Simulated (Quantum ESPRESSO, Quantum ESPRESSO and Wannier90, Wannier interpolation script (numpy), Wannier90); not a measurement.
# Strain and the Hall conductivities of Ni

How sensitive is the Hall response of Ni to the lattice?

Method: PBE, plane waves, spinors with spin–orbit coupling; Wannier interpolation, in Quantum ESPRESSO and Wannier90.

Most raw output is cut from this account.

## Step 1: The structure

Symmetry: Fm-3m, No. 225, cubic system. The conventional cell has a = 3.524 Å, b = 3.524 Å, c = 3.524 Å, α = 90.00°, β = 90.00°, γ = 90.00°. Nearest to Ni lie 12 Ni at 2.49 Å.

The cell is taken from the Crystallography Open Database. 

## Step 2: The state with spin–orbit coupling, Quantum ESPRESSO

Anomalous and spin Hall currents need spin–orbit coupling here, so the states are spinors from the start. The run fixes the density and the energy scale for the windows of the Wannier step. With the coupling on, the direction of the moments lowers the symmetry and decides which components may be finite.

Starting order: parallel moments, majority spin along (0.00, 0.00, 1.00).

Input file scf.in:

```
&control
  calculation = 'scf', prefix = 'w', outdir = './tmp', pseudo_dir = './pseudo'
/
&system
  ibrav = 0, nat = 1, ntyp = 1
  ecutwfc = 83
  occupations = 'smearing', smearing = 'fd', degauss = 0.003675
  nbnd = 29
  noncolin = .true., lspinorb = .true.
  starting_magnetization(1) = 0.083, angle1(1) = 0.0000, angle2(1) = 0.0000
/
&electrons
  conv_thr = 1e-09, mixing_beta = 0.4, mixing_mode = 'plain', electron_maxstep = 100
/
CELL_PARAMETERS angstrom
 0.00000000 1.76193500 1.76193500
 1.76193500 0.00000000 1.76193500
 1.76193500 1.76193500 0.00000000
ATOMIC_SPECIES
 Ni 1.0 Ni.upf
ATOMIC_POSITIONS crystal
 Ni 0.00000000 0.00000000 0.00000000
K_POINTS automatic
 10 10 10 0 0 0
```

Run with:

```console
> OMP_NUM_THREADS=1 mpirun -n 4 pw.x -nk 4 -in scf.in > scf.out
```

Run time: 31 s. Hardware: 4 MPI ranks of Arm Neoverse V1, shared host; 2.1 min of CPU time.

This step gave:

- Fermi energy: 18.50 eV
- magnetization: 0, 0, 0.72 μB
- absolute magnetization: 0.82 μB

The run ends ferromagnetic, in the typed pattern.

## Step 3: Non-self-consistent run

This interface needs every point of a uniform mesh, without symmetry, and many empty states for the outer window.

Input file nscf.in:

```
&control
  calculation = 'nscf', prefix = 'w', outdir = './tmp', pseudo_dir = './pseudo', verbosity = 'low'
/
&system
  ibrav = 0, nat = 1, ntyp = 1
  ecutwfc = 83
  occupations = 'smearing', smearing = 'fd', degauss = 0.003675
  nbnd = 46
  noncolin = .true., lspinorb = .true.
  starting_magnetization(1) = 0.083, angle1(1) = 0.0000, angle2(1) = 0.0000
  nosym = .true., noinv = .true.
/
&electrons
  conv_thr = 1e-09, mixing_beta = 0.4, mixing_mode = 'plain', electron_maxstep = 100, diago_full_acc = .true.
/
CELL_PARAMETERS angstrom
 0.00000000 1.76193500 1.76193500
 1.76193500 0.00000000 1.76193500
 1.76193500 1.76193500 0.00000000
ATOMIC_SPECIES
 Ni 1.0 Ni.upf
ATOMIC_POSITIONS crystal
 Ni 0.00000000 0.00000000 0.00000000
K_POINTS crystal
343
 0.0000000000 0.0000000000 0.0000000000 0.00291545
 0.0000000000 0.0000000000 0.1428571429 0.00291545
 0.0000000000 0.0000000000 0.2857142857 0.00291545
 ... (the rest of the uniform mesh)
```

Run with:

```console
> OMP_NUM_THREADS=1 mpirun -n 4 pw.x -nk 4 -in nscf.in > nscf.out
```

It took 94 s on 4 MPI ranks.

## Step 4: The interface to Wannier90

Overlaps between neighbouring points give spreads and the position operator; the spin matrices serve the spin current.

Input file pw2wan.in:

```
&inputpp
  outdir = './tmp', prefix = 'w', seedname = 'w'
  write_mmn = .true., write_amn = .true., write_spn = .true., spn_formatted = .true.
/
```

Run with:

```console
> OMP_NUM_THREADS=1 mpirun -n 4 pw2wannier90.x -in pw2wan.in > pw2wannier90.out
```

Run time: 31 s. Hardware: 4 MPI ranks; 2.1 min of CPU time.

## Step 5: Wannier90

The subspace is chosen for smoothness across the zone with the frozen states kept; with no localisation steps the functions are the projections of the trial orbitals on that subspace.

Input file w.win:

```
num_wann = 18
num_bands = 38
exclude_bands = 1-8
dis_win_max = 59.91
dis_froz_max = 21.5
dis_num_iter = 40
dis_conv_tol = 1e-7
dis_mix_ratio = 0.8
num_iter = 0
conv_tol = 1e-6
conv_window = 4
num_print_cycles = 50
guiding_centres = true
spinors = true
spn_formatted = true
write_u_matrices = true
begin projections
f=0.000000,0.000000,0.000000:s;p;d
end projections
begin unit_cell_cart
ang
 0.00000000 1.76193500 1.76193500
 1.76193500 0.00000000 1.76193500
 1.76193500 1.76193500 0.00000000
end unit_cell_cart
begin atoms_frac
Ni 0.00000000 0.00000000 0.00000000
end atoms_frac
mp_grid = 7 7 7
begin kpoints
 0.0000000000 0.0000000000 0.0000000000
 0.0000000000 0.0000000000 0.1428571429
 0.0000000000 0.0000000000 0.2857142857
 ... (the rest of the uniform mesh)
end kpoints
```

Run with:

```console
> OMP_NUM_THREADS=1 mpirun -n 4 wannier90.x w > wannier90.out
```

Wannier90's subspace iteration was stopped at its cap, which is common practice; the check of the interpolation is the first test of the model.

Read from the output:

```yaml
gauge_invariant_spread: 10.50 Å²
diagonal_spread: 3.87e-5 Å²
off_diagonal_spread: 9.609 Å²
total_spread: 20.11 Å²
```

Interpolated by postw90 (geninterp) along a path through the zone, the model misses the run's bands near the Fermi energy by 18 meV r.m.s. (181 meV at most).

## Step 6: Interpolation on dense meshes

Now the model is summed over the zone. Several meshes show the convergence; the finer ones use the symmetry of the state to skip equivalent points.

A script takes Wannier90's subspace and gauge as they are, with no iterations of its own, and reads the exact spin matrices. Pairs of states closer than 0.02 eV are damped in the spin and orbital sums (the key broadening serves the optics alone). Meshes are rounded to multiples of the Wannier mesh, and the results are averaged over the point group, which imposes its zeros and equalities. The key l_leaves_out drops the listed p shells from the orbital operator. Vectors are given as (σ_yz, σ_zx, σ_xy). The axis is that of the majority spin, which the programs print as a positive magnetization (up less down electrons); the magnetic moment of electrons points against their spin, so papers that count along it give the other sign.

Input file berry.in:

```
seed = w
model = wannier90
reduce_mesh = true
fermi_energy = 18.50480
temperature = 100
threads = 4
electrons = 10
moments = 0.000 -0.000 0.764
meshes = 49 49 49  105 105 105  154 154 154
outer_window = 9.16 59.91
frozen_window = 9.16 21.5
l_leaves_out = 2  # p shells of the metals
broadening = 0.2
plane = -0.5 -0.0 -0.5  1 0 0  0 0 1
plane_points = 61
node_window = 0.2
node_mesh = 14
```

Run with:

```console
> python berry.py berry.in
```

Wall time 1.8 min (4 threads); peak memory 0.39 GiB.

The model follows the run's bands within 1.5 eV of the Fermi energy to 18 meV r.m.s. and 181 meV at worst, inside the 50 and 400 meV that were set as limits.

On the meshes from coarse to fine the Hall conductivity along the spin axis at 100 K reads 2416, 2390 and 2389 S/cm. The last step changes it by under 1 %, so at the Fermi energy the sum has settled for this model.

On the meshes from coarse to fine the spin Hall component z:xy at 100 K reads 1368, 1349 and 1366 (hbar/e) S/cm. The last step changes it by about 1 %, so at the Fermi energy the sum has settled for this model.

T = 100 K, mesh [154, 154, 154]. Anomalous Hall conductivity, xy against shift of the Fermi energy, zero at the neutral filling:

| shift of the Fermi energy (eV) | anomalous Hall conductivity, xy (S/cm) |
| --- | --- |
| -1.50 | -1451 |
| -1.35 | -470 |
| -1.20 | -723 |
| -1.05 | -1503 |
| -0.95 | -1941 |
| -0.80 | -2700 |
| -0.65 | -1407 |
| -0.50 | -446 |
| -0.35 | -83.4 |
| -0.20 | 482 |
| -0.05 | 2304 |
| 0.00 | 2389 |
| 0.05 | 1915 |
| 0.20 | 1290 |
| 0.35 | 622 |
| 0.50 | 272 |
| 0.65 | 186 |
| 0.80 | 137 |
| 0.95 | 105 |
| 1.05 | 90.1 |
| 1.20 | 72.7 |
| 1.35 | 59.8 |
| 1.50 | 49.9 |

T = 100 K, mesh [154, 154, 154]. Table of spin Hall conductivity, z:xy by shift of the Fermi energy, zero at the neutral filling:

| shift of the Fermi energy (eV) | spin Hall conductivity, z:xy ((hbar/e) S/cm) |
| --- | --- |
| -1.50 | -597 |
| -1.40 | -663 |
| -1.35 | -525 |
| -1.25 | -277 |
| -1.20 | -228 |
| -1.10 | -152 |
| -1.00 | 200 |
| -0.95 | 597 |
| -0.85 | 1378 |
| -0.75 | 1028 |
| -0.70 | 506 |
| -0.60 | 240 |
| -0.55 | 230 |
| -0.45 | 248 |
| -0.35 | 303 |
| -0.30 | 350 |
| -0.20 | 518 |
| -0.10 | 938 |
| -0.05 | 1308 |
| 0.00 | 1366 |
| 0.05 | 1136 |
| 0.10 | 981 |
| 0.20 | 854 |
| 0.30 | 541 |
| 0.35 | 433 |
| 0.45 | 266 |
| 0.55 | 216 |
| 0.60 | 198 |
| 0.70 | 169 |
| 0.75 | 157 |
| 0.85 | 138 |
| 0.95 | 122 |
| 1.00 | 116 |
| 1.10 | 104 |
| 1.20 | 94.5 |
| 1.25 | 90.1 |
| 1.35 | 82.3 |
| 1.40 | 78.8 |
| 1.50 | 72.4 |

## Step 7: The state with spin–orbit coupling, Quantum ESPRESSO

The cell is changed (volume strain -0.060, counted from the unstrained cell), and the chain is run anew.

Starting order: parallel moments, majority spin along (0.00, 0.00, 1.00).

The cell differs from the one that the last finished run ended in (a 2.492 → 2.441 Å, b 2.492 → 2.441 Å, c 2.492 → 2.441 Å).

Edit scf.in of step 2 so:

```diff
@@ -15,5 +15,5 @@
 CELL_PARAMETERS angstrom
- 0.00000000 1.76193500 1.76193500
- 1.76193500 0.00000000 1.76193500
- 1.76193500 1.76193500 0.00000000
+ 0.00000000 1.72596705 1.72596705
+ 1.72596705 0.00000000 1.72596705
+ 1.72596705 1.72596705 0.00000000
 ATOMIC_SPECIES
```

Run with:

```console
> OMP_NUM_THREADS=1 mpirun -n 4 pw.x -nk 4 -in scf.in > scf.out
```

Wall time 26 s (4 MPI ranks).

Numbers from this step:

```yaml
fermi_energy: 19.98 eV
magnetization: 0, 0, 0.72 μB
absolute_magnetization: 0.8 μB
```

The run ends ferromagnetic, in the typed pattern.

## Step 8: Wannier90

Wannier90 is run for this member, with no localisation steps.

Edit w.win of step 5 so:

```diff
@@ -3,4 +3,4 @@
 exclude_bands = 1-8
-dis_win_max = 59.91
-dis_froz_max = 21.5
+dis_win_max = 63.04
+dis_froz_max = 22.98
 dis_num_iter = 40
@@ -21,5 +21,5 @@
 ang
- 0.00000000 1.76193500 1.76193500
- 1.76193500 0.00000000 1.76193500
- 1.76193500 1.76193500 0.00000000
+ 0.00000000 1.72596705 1.72596705
+ 1.72596705 0.00000000 1.72596705
+ 1.72596705 1.72596705 0.00000000
 end unit_cell_cart
```

Run with:

```console
> OMP_NUM_THREADS=1 mpirun -n 4 wannier90.x w > wannier90.out
```

Wannier90's subspace iteration was stopped at its cap, which is common practice; the check of the interpolation is the first test of the model.

Read from the output:

* gauge-invariant spread: 10.29 Å²
* diagonal spread: 4.40e-5 Å²
* off-diagonal spread: 9.543 Å²
* total spread: 19.83 Å²

Interpolated by postw90 (geninterp) along a path through the zone, the model misses the run's bands near the Fermi energy by 20 meV r.m.s. (195 meV at most).

## Step 9: Interpolation on dense meshes

The same sums are made on Wannier90's model.

Input file berry.in:

```
seed = w
model = wannier90
reduce_mesh = true
fermi_energy = 19.97783
temperature = 100
threads = 4
electrons = 10
moments = -0.000 0.000 0.754
meshes = 49 49 49  105 105 105  161 161 161
outer_window = 10.21 63.04
frozen_window = 10.21 22.98
l_leaves_out = 2  # p shells of the metals
broadening = 0.2
plane = -0.5 -0.0 -0.5  1 0 0  0 0 1
plane_points = 61
node_window = 0.2
node_mesh = 14
```

Run with:

```console
> python berry.py berry.in
```

Wall time 1.8 min (4 threads); peak memory 0.39 GiB.

Counting electrons on the dense mesh moves the Fermi energy by +22 meV from the typed one; the mesh and smearing of the self-consistent run and the miss of the model all enter. All sums of the script use the moved value.

The model follows the run's bands within 1.5 eV of the Fermi energy to 20 meV r.m.s. and 195 meV at worst, inside the 50 and 400 meV that were set as limits.

On the meshes from coarse to fine the Hall conductivity along the spin axis at 100 K reads 2433, 2272 and 2353 S/cm. The last step changes it by about 3 %.

On the meshes from coarse to fine the spin Hall component z:xy at 100 K reads 1387, 1352 and 1366 (hbar/e) S/cm. The last step changes it by about 1 %, so at the Fermi energy the sum has settled for this model.

## Step 10: The other members

The remaining members follow the same steps, on meshes that follow the cell. Their meshes and the values on the three meshes of the zone sum are listed; a run whose values don't stand shows the reason.

| run | SCF mesh | Wannier mesh | finest sum | net moment (μB) | Hall value where the run is magnetic, else spin Hall, on the three meshes |
| --- | --- | --- | --- | --- | --- |
| axial strain -0.040 | 10×10×10 | 7×7×7 | 154×154×154 | 0.71 | 2350, 2490, 2387 |
| axial strain +0.080 | 10×10×10 | 7×7×7 | 154×154×154 | 0.68 | 956, 1043, 995 |
| volume strain -0.030 | 10×10×10 | 7×7×7 | 154×154×154 | 0.72 | 2449, 2260, 2436 |

## Step 11: The runs together

| run | Hall conductivity along the spin axis (S/cm) | spin Hall conductivity ((hbar/e) S/cm) | miss along the path near the Fermi energy, r.m.s. (eV) |
| --- | --- | --- | --- |
| unstrained | 2389 | 1366 | 0.0176 |
| volume strain -0.060 | 2353 | 1366 | 0.0195 |
| axial strain -0.040 | 2387 | 1360 | 0.0146 |
| axial strain +0.080 | 995 | 814 | 0.0129 |
| volume strain -0.030 | 2436 | 1388 | 0.0183 |

The runs together. Anomalous Hall conductivity against shift of the Fermi energy, zero at the neutral filling:

| shift of the Fermi energy (eV) | unstrained (S/cm) | volume strain -0.060 (S/cm) | axial strain -0.040 (S/cm) | axial strain +0.080 (S/cm) | volume strain -0.030 (S/cm) |
| --- | --- | --- | --- | --- | --- |
| -1.50 | -1451 | -492 | -1675 | -1494 | -1163 |
| -1.40 | -536 | -364 | -1294 | -408 | -272 |
| -1.25 | -626 | -682 | -694 | 142 | -599 |
| -1.15 | -887 | -1070 | -990 | -412 | -1078 |
| -1.00 | -1749 | -1599 | -1888 | -1016 | -1650 |
| -0.90 | -2388 | -2938 | -2332 | -1577 | -2480 |
| -0.80 | -2700 | -3007 | -2930 | -2114 | -3144 |
| -0.65 | -1407 | -1928 | -1522 | -2160 | -1615 |
| -0.55 | -559 | -628 | -445 | -1217 | -599 |
| -0.40 | -207 | -236 | -147 | -470 | -211 |
| -0.30 | 56.7 | 76.2 | 160 | -113 | 62 |
| -0.20 | 482 | 547 | 547 | 401 | 515 |
| -0.05 | 2304 | 2550 | 2373 | 900 | 2412 |
| 0.00 | 2389 | 2353 | 2387 | 995 | 2436 |
| 0.05 | 1915 | 1852 | 1660 | 1080 | 2039 |
| 0.20 | 1290 | 1314 | 1239 | 1042 | 1307 |
| 0.30 | 816 | 850 | 944 | 1033 | 833 |
| 0.40 | 420 | 506 | 521 | 628 | 462 |
| 0.55 | 236 | 242 | 244 | 278 | 238 |
| 0.65 | 186 | 190 | 190 | 215 | 187 |
| 0.80 | 137 | 140 | 137 | 155 | 138 |
| 0.90 | 115 | 117 | 114 | 128 | 116 |
| 1.00 | 97.3 | 99.5 | 95.8 | 108 | 98.4 |
| 1.15 | 77.8 | 80 | 76 | 85.9 | 78.9 |
| 1.25 | 67.9 | 70 | 65.9 | 74.9 | 69.1 |
| 1.40 | 56.2 | 58.2 | 54 | 62 | 57.4 |
| 1.50 | 49.9 | 52 | 47.9 | 55.2 | 51.2 |

## Step 12: Results

| Quantity | Value |
| --- | --- |
| Hall conductivity along the spin axis, unstrained | 2389 S/cm |
| Hall conductivity along the spin axis, volume strain -0.060 | 2353 S/cm |
| Hall conductivity along the spin axis, axial strain -0.040 | 2387 S/cm |
| Hall conductivity along the spin axis, axial strain +0.080 | 995 S/cm |
| Hall conductivity along the spin axis, volume strain -0.030 | 2436 S/cm |

The Hall conductivity along the spin axis spans 59 % of its largest size. The net moments of the self-consistent runs, an atom, are 0.72 μB (unstrained), 0.72 μB (volume strain -0.060), 0.71 μB (axial strain -0.040), 0.68 μB (axial strain +0.080) and 0.72 μB (volume strain -0.030). The last mesh step of the sums reaches 176 S/cm, and differences under that aren't resolved. Axial strain changes the main axis by the stated share at fixed volume. Only the intrinsic part is computed; wherever there are carriers, scattering adds side-jump and skew parts of either sign. The typed magnetic state was kept.

[Logs and program files are shortened in this print: banners, set-up blocks, solver, clock and traceback lines can be left out without a mark of their own.]

[Logs are printed without paths, hosts, clocks, repeated set-up lines and the standing remarks that a program may print on its own settings, such as how far it seeks lower states.]

[Hosts, paths, dates, database ids (printed as entryN), source tags and the programs' standing remarks are cut or masked in the printed files.]

[Where a cell is said to come from a database of computed structures, the database is the Materials Project.]

[Lattice constants of own cells that a recipe calls measured were typed without a cited source.]

[This study's Quantum ESPRESSO runs used version 7.5.]
